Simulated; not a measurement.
# Where Sb_Mg puts its levels in the gap of MgF2 (P4_2/mnm)

Aim: at which Fermi levels does Sb_Mg in MgF2 (P4_2/mnm) change its charge? The model is a cell of 72 host atoms with 1 Mg taken out and 1 Sb put in.

Program: an electronic-structure code. Level of theory: place-levels on PBEsol runs: charge-transition levels and formation energies with image-charge correction and potential alignment at the atomic sites; PAW set soft_1. Results are calculated unless marked as measured.

## (1) Set-up

The cell holds 72 atoms: 23 Mg, 48 F and 1 Sb. Cell: a = 9.279 Å, b = 9.279 Å, c = 9.191 Å, α = 90.0°, β = 90.0°, γ = 90.0°. It derives from MgF2 (space group P4_2/mnm). Nearest the centre at fractional (0.500, 0.500, 0.667): Sb68 at 0.00 Å, F15 at 1.99 Å, F71 at 1.99 Å, F28 at 2.00 Å, F54 at 2.00 Å, F34 at 2.00 Å, F48 at 2.00 Å, Mg62 at 3.06 Å.

Structure file:

```xyz
72
Lattice="9.2787 0.0000 0.0000 0.0000 9.2787 0.0000 0.0000 0.0000 9.1909" Properties=species:S:1:pos:R:3 pbc="T T T"
Mg    2.3197    2.3197    1.5318
Mg    0.0000    0.0000    0.0000
F     3.2315    3.2315    0.0000
F     3.7276    0.9118    1.5318
F     1.4079    1.4079    0.0000
F     0.9118    3.7276    1.5318
Mg    2.3197    2.3197    4.5955
Mg    0.0000    0.0000    3.0636
F     3.2315    3.2315    3.0636
F     3.7276    0.9118    4.5955
F     1.4079    1.4079    3.0636
F     0.9118    3.7276    4.5955
Mg    2.3197    2.3197    7.6591
Mg    0.0000    0.0000    6.1273
F     3.2315    3.2315    6.1273
F     3.7276    0.9118    7.6591
F     1.4079    1.4079    6.1273
F     0.9118    3.7276    7.6591
Mg    2.3197    6.9591    1.5318
Mg    0.0000    4.6394    0.0000
F     3.2315    7.8709    0.0000
F     3.7276    5.5512    1.5318
F     1.4079    6.0472    0.0000
F     0.9118    8.3669    1.5318
Mg    2.3197    6.9591    4.5955
Mg    0.0000    4.6394    3.0636
F     3.2315    7.8709    3.0636
F     3.7276    5.5512    4.5955
F     1.4079    6.0472    3.0636
F     0.9118    8.3669    4.5955
Mg    2.3197    6.9591    7.6591
Mg    0.0000    4.6394    6.1273
F     3.2315    7.8709    6.1273
F     3.7276    5.5512    7.6591
F     1.4079    6.0472    6.1273
F     0.9118    8.3669    7.6591
Mg    6.9591    2.3197    1.5318
Mg    4.6394    0.0000    0.0000
F     7.8709    3.2315    0.0000
F     8.3669    0.9118    1.5318
F     6.0472    1.4079    0.0000
F     5.5512    3.7276    1.5318
Mg    6.9591    2.3197    4.5955
Mg    4.6394    0.0000    3.0636
F     7.8709    3.2315    3.0636
F     8.3669    0.9118    4.5955
F     6.0472    1.4079    3.0636
F     5.5512    3.7276    4.5955
Mg    6.9591    2.3197    7.6591
Mg    4.6394    0.0000    6.1273
F     7.8709    3.2315    6.1273
F     8.3669    0.9118    7.6591
F     6.0472    1.4079    6.1273
F     5.5512    3.7276    7.6591
Mg    6.9591    6.9591    1.5318
Mg    4.6394    4.6394    0.0000
F     7.8709    7.8709    0.0000
F     8.3669    5.5512    1.5318
F     6.0472    6.0472    0.0000
F     5.5512    8.3669    1.5318
Mg    6.9591    6.9591    4.5955
Mg    4.6394    4.6394    3.0636
F     7.8709    7.8709    3.0636
F     8.3669    5.5512    4.5955
F     6.0472    6.0472    3.0636
F     5.5512    8.3669    4.5955
Mg    6.9591    6.9591    7.6591
Sb    4.6394    4.6394    6.1273
F     7.8709    7.8709    6.1273
F     8.3669    5.5512    7.6591
F     6.0472    6.0472    6.1273
F     5.5512    8.3669    7.6591
```

Screening for the image-charge correction: ε∞ = (2.03, 2.03, 2.06), ε0 = (5.73, 5.73, 4.84), from a response run on this crystal (DFPT, PBEsol) at that run's own cell.

The cell's shortest repeat is 9.2 Å.

## (2) Charge states

A transition level is the Fermi level at which two charge states cost the same, so each charge needs its own total energy, at its own relaxed structure.

Each atom starts 0.05 Å or so off its site in a random direction: a symmetric start keeps its symmetry, and would miss off-centre moves and Jahn–Teller distortions. Forces are taken at one point at (¼, ¼, ¼). The cell holds 1 electron more than the neutral one, with a uniform background that keeps it neutral on the whole.

The sampling was tested on the host first: at the k-points planned (1x1x1 shifted 0.25 0.25 0.25) its energy lies 0.000 eV an atom from the dense-mesh value, under the bound of 0.02 eV set for this test; that bounds the host's error, not the defect's.

One of the inputs; charge, spin and start change from state to state.

qm1.relax/input.yaml

```yaml
crystal:
  lattice:
    - [4.63936861, 0.0, 0.0]
    - [0.0, 4.63936861, 0.0]
    - [0.0, 0.0, 3.06364118]
  atoms:
    - { symbol: Mg, position: [0.5, 0.5, 0.5] }
    - { symbol: Mg, position: [0.0, 0.0, 0.0] }
    - { symbol: F, position: [0.69653738, 0.69653738, 0.0] }
    - { symbol: F, position: [0.80346262, 0.19653738, 0.5] }
    - { symbol: F, position: [0.30346262, 0.30346262, 0.0] }
    - { symbol: F, position: [0.19653738, 0.80346262, 0.5] }
  supercell: [2, 2, 3]
  defects: [{ substitution: { at: 67, symbol: Sb } }]
total_charge: -1
basis:
  ecutwfc: 420
  xc_grid: 2
hamiltonian:
  xc: pbesol
  pseudopotentials: { kind: paw, paw: { folder: soft_1 }, xc_functional: pbe }
kpoints:
  mp_grid: { grid: [1, 1, 1], shift: [0.25, 0.25, 0.25] }
scf:
  occupations: { method: fixed }
  max_iter: 100
output:
  forces: true
  charged_corrections: { epsilon: [2.03, 2.03, 2.06], static_epsilon: [5.73, 5.73, 4.84] }
relax:
  f_tol: 0.02
  max_steps: 80
  random_displacement: { amplitude: 0.05, seed: 6548 }
checkpoint:
  write: "../qm1.relax.run"
  compress: false
  write_wavefunctions: true
  write_every: 100000
```

Run with:

```sh
dft run input.yaml --threads 4 --pin off --max-ram 15073MiB --backend cpu --events-out ev --progress --plain --runs-dir out
```

Defect states can disperse in a cell of this size, so the energy is taken again at a 2×2×2 shifted mesh, on the relaxed structure.

The run of this state that the levels use, under PBEsol:

qm1.point/input.yaml

```yaml
crystal:
  checkpoint: "../qm1.relax.run"
  host: checkpoint
total_charge: -1
basis:
  ecutwfc: 420
  xc_grid: 2
hamiltonian:
  xc: pbesol
  pseudopotentials: { kind: paw, paw: { folder: soft_1 }, xc_functional: pbe }
kpoints:
  mp_grid: { grid: [2, 2, 2], shift: [0.5, 0.5, 0.5] }
scf:
  occupations: { method: fermi_dirac, width: 0.01 }
  max_iter: 100
output:
  forces: true
  eigenvalues: true
  charged_corrections:
    epsilon: [2.03, 2.03, 2.06]
    static_epsilon: [5.73, 5.73, 4.84]
    defect_position: [0.5, 0.5, 0.666667]
  eigenstates: { localisation: true }
  populations: true
  band_densities: [{ bands: [v1, v1] }, { bands: [c1, c1] }]
  write_density: true
  write_potential: true
  volumetric_format: npy
checkpoint:
  read: "../qm1.relax.run"
  write: "../qm1.point.run"
  compress: false
  write_wavefunctions: false
  write_every: 100000
```

Relaxations under PBEsol at one point at (¼, ¼, ¼); times on 4 threads of Arm Neoverse V1, shared host:

```
charge  moment (μB)  occupations    outcome  steps  largest displacement against the far atoms (Å)     time
    −1            0        fixed  converged     16                                            0.68  4.6 min
     0            1        fixed  converged     18                                            0.51  9.4 min
    +1            0        fixed  converged      6                                            0.33     90 s
    +2            1        fixed  converged      5                                            0.14  2.6 min
```

Single points under PBEsol at a 2×2×2 shifted mesh; times on 4 threads of Arm Neoverse V1, shared host:

```
charge  moment (μB)  occupations    outcome     time
    −1            0  fermi-dirac  converged     98 s
     0            1  fermi-dirac  converged  3.4 min
    +1            0  fermi-dirac  converged     94 s
    +2            1  fermi-dirac  converged  3.4 min
```

Distances (Å) from Sb68 to the nearest atoms after relaxation with PBEsol:

```
charge  moment (μB)      1.      2.      3.      4.      5.      6.
    −1            0  F 2.21  F 2.22  F 2.23  F 2.32  F 2.83  F 2.83
     0            1  F 2.19  F 2.19  F 2.25  F 2.25  F 2.45  F 2.45
    +1            0  F 2.14  F 2.14  F 2.16  F 2.16  F 2.20  F 2.20
    +2            1  F 2.03  F 2.03  F 2.04  F 2.04  F 2.05  F 2.05
```

## (3) Levels against the band edges, PBEsol

A charged cell interacts with its images and the background, and its potential has another zero than the host's. place-levels removes the first by a point-charge model, screened by the static dielectric constant since the ions have relaxed around the charge, and the second by comparing potentials at atoms far from the defect.

The host is a run of the defect-free crystal in the same cutoffs, grids and k-points, so that basis and sampling errors cancel in part in the differences. Its band edges come from a run of the primitive cell that searches the zone for them. The host is run in a cell of 18 atoms on a matching mesh. Chemical potentials are energies per atom of Mg (hcp) and Sb (A7 rhombohedral), run with the same functional and cutoff.

levels.point.yaml

```yaml
host:
  run: host.point.run
  levels_from: { run: edges.point.run }
states: [qm1.point.run, q0_M1.point.run, qp1.point.run, qp2_M1.point.run]
geometry_from:
  qm1.point.run: qm1.relax.run
  q0_M1.point.run: q0_M1.relax.run
  qp1.point.run: qp1.relax.run
  qp2_M1.point.run: qp2_M1.relax.run
  host.point.run: host.relax.run
chemical_potentials:
  Mg:
    energy: -1912.054729
    dataset: "<sha256 of the dataset>"
  Sb:
    energy: -6408.164209
    dataset: <sha256 of the dataset>
epsilon: [2.03, 2.03, 2.06]
static_epsilon: [5.73, 5.73, 4.84]
vertical:
  - { from: qm1.point.run, to: qm1.point_neutral.run }
  - { from: qp1.point.run, to: qp1.point_neutral.run }
  - { from: qp2_M1.point.run, to: qp2_M1.point_neutral.run }
```

Run with:

```sh
dft place-levels levels.point.yaml -- --threads 4 --pin off --max-ram 15073MiB
```

Numbers of over 12 decimals in the logs are rounded to 6 here.

The program printed:

```text
[... repeated set-up lines and file paths are left out, and long positions are rounded to six places ...]
(+2/+1) 0.561 eV above the valence edge, 6.326 eV under the conduction edge
(+1/0) 5.336 eV above the valence edge, 1.551 eV under the conduction edge
(0/-1) 6.321 eV above the valence edge, 0.566 eV under the conduction edge
formation energy of charge +2: +1.947 eV with the Fermi level at the valence edge
formation energy of charge +1: +2.509 eV with the Fermi level at the valence edge
formation energy of charge 0: +7.845 eV with the Fermi level at the valence edge
formation energy of charge -1: +14.166 eV with the Fermi level at the valence edge
vertical -1 to 0: no energy, since no alignment is typed
  the change from vertical[0].from (qm1.point.run) to vertical[0].to (qm1.point_neutral.run): by its potential at epsilon [2.03, 2.03, 2.06] it stands at 0.446 0.578 0.667, with an rms radius of about 1.9 Å (1.1 1.3 0.9 Å across the planes of the cell's [...]
vertical +1 to 0: no energy, since no alignment is typed
  the change from vertical[1].from (qp1.point.run) to vertical[1].to (qp1.point_neutral.run): by its potential at epsilon [2.03, 2.03, 2.06] it stands at 0.503 0.497 0.667, with an rms radius of about 2.7 Å (1.6 1.6 1.4 Å across the planes of the cell's [...]
vertical +2 to 0: no energy, since no alignment is typed
  the change from vertical[2].from (qp2_M1.point.run) to vertical[2].to (qp2_M1.point_neutral.run): by its potential at epsilon [2.03, 2.03, 2.06] it stands at 0.498 0.502 0.667, with an rms radius of about 3.7 Å (2.2 2.2 2.1 Å across the planes of the cell's [...]
  edges by pbesol of host.levels_from (edges.point.run), its mesh sampled to repeats of 27.57 Å (the valence edge +0.099 eV and the conduction edge -0.585 eV from those of the host's own run), gap 6.887 eV; the host is sampled to repeats of 26.12 Å
  the defect's cells are sampled to repeats of 26.12 Å, like sampling
  charge +2: -88929.3442 eV with its correction of +2.124 eV, at epsilon [5.73, 5.73, 4.84], aligned at sites: +0.2479 eV, mean over 37 atomic sites at or beyond 4.60 Å from the defect at [0.5000, 0.5000, 0.6667], with +0.000000 for the charge's moments and [...]
  charge +1: -88926.5778 eV with its correction of +0.695 eV, at epsilon [5.73, 5.73, 4.84], aligned at sites: +0.2879 eV, mean over 37 atomic sites at or beyond 4.60 Å from the defect at [0.5000, 0.5000, 0.6667], with +0.000000 for the charge's moments and [...]
  charge 0: +0.000 eV for its dipole among its images, +0.000 omitted
  charge -1: -88910.5101 eV with its correction of +0.085 eV, at epsilon [5.73, 5.73, 4.84], aligned at sites: +0.3217 eV, mean over 37 atomic sites at or beyond 4.60 Å from the defect at [0.5000, 0.5000, 0.6667], with -0.045446 for the charge's moments and [...]
  of states[3] (qp2_M1.point.run): it parts from the run at its places by a charge that spreads by about 2.2 Å along one vector (1.6 Å or more is wide), by its potential at epsilon [2.03, 2.03, 2.06], taken for that of held ions (one typed too small widens [...]
  of states[2] (qp1.point.run): its alignment with the host at atomic sites is doubtful: the mean over the far sites moves by +0.0765 eV from their farther parts to their nearer, more than 0.05 eV. [...]
  of states[1] (q0_M1.point.run): its alignment with the host at atomic sites is doubtful: the mean over the far sites moves by +0.0645 eV from their farther parts to their nearer, more than 0.05 eV. [...]
  of states[0] (qm1.point.run): its alignment with the host at atomic sites is doubtful: the mean over the far sites moves by +0.0624 eV from their farther parts to their nearer, more than 0.05 eV. [...]
  of vertical[0].from (qm1.point.run): its displacements don't fall off away from the defect: farther atoms stand 0.041 Å off the host's places. [...]
  of vertical[0].to (qm1.point_neutral.run): its displacements don't fall off away from the defect: farther atoms stand 0.041 Å off the host's places. [...]
  of vertical[1].from (qp1.point.run): its displacements don't fall off away from the defect: farther atoms stand 0.031 Å off the host's places. [...]
  of vertical[1].to (qp1.point_neutral.run): its displacements don't fall off away from the defect: farther atoms stand 0.031 Å off the host's places. [...]
  of vertical[2].from (qp2_M1.point.run): its displacements don't fall off away from the defect: farther atoms stand 0.036 Å off the host's places. [...]
  of vertical[2].to (qp2_M1.point_neutral.run): its displacements don't fall off away from the defect: farther atoms stand 0.036 Å off the host's places. [...]
```

Wall time 0.53 s (4 threads of Arm Neoverse V1, shared host).

[end of part 1 of 2]

[Logs are printed without paths, hosts, clocks, repeated set-up lines and the standing remarks that a program may print on its own settings, such as how far it seeks lower states.]

[Hosts, paths, dates, database ids (printed as entryN), source tags and the programs' standing remarks are cut or masked in the printed files.]

[Where a table of states has a column of steps, it counts the stored structures, which are thinned; the runs took as many ionic steps or more.]

[A defect's name tells the site on which it was built; relaxed atoms can leave that site.]

[For some hosts the program warned that the k-mesh of the response run may be too coarse for force constants and the static dielectric constant; such warnings are not shown here.]
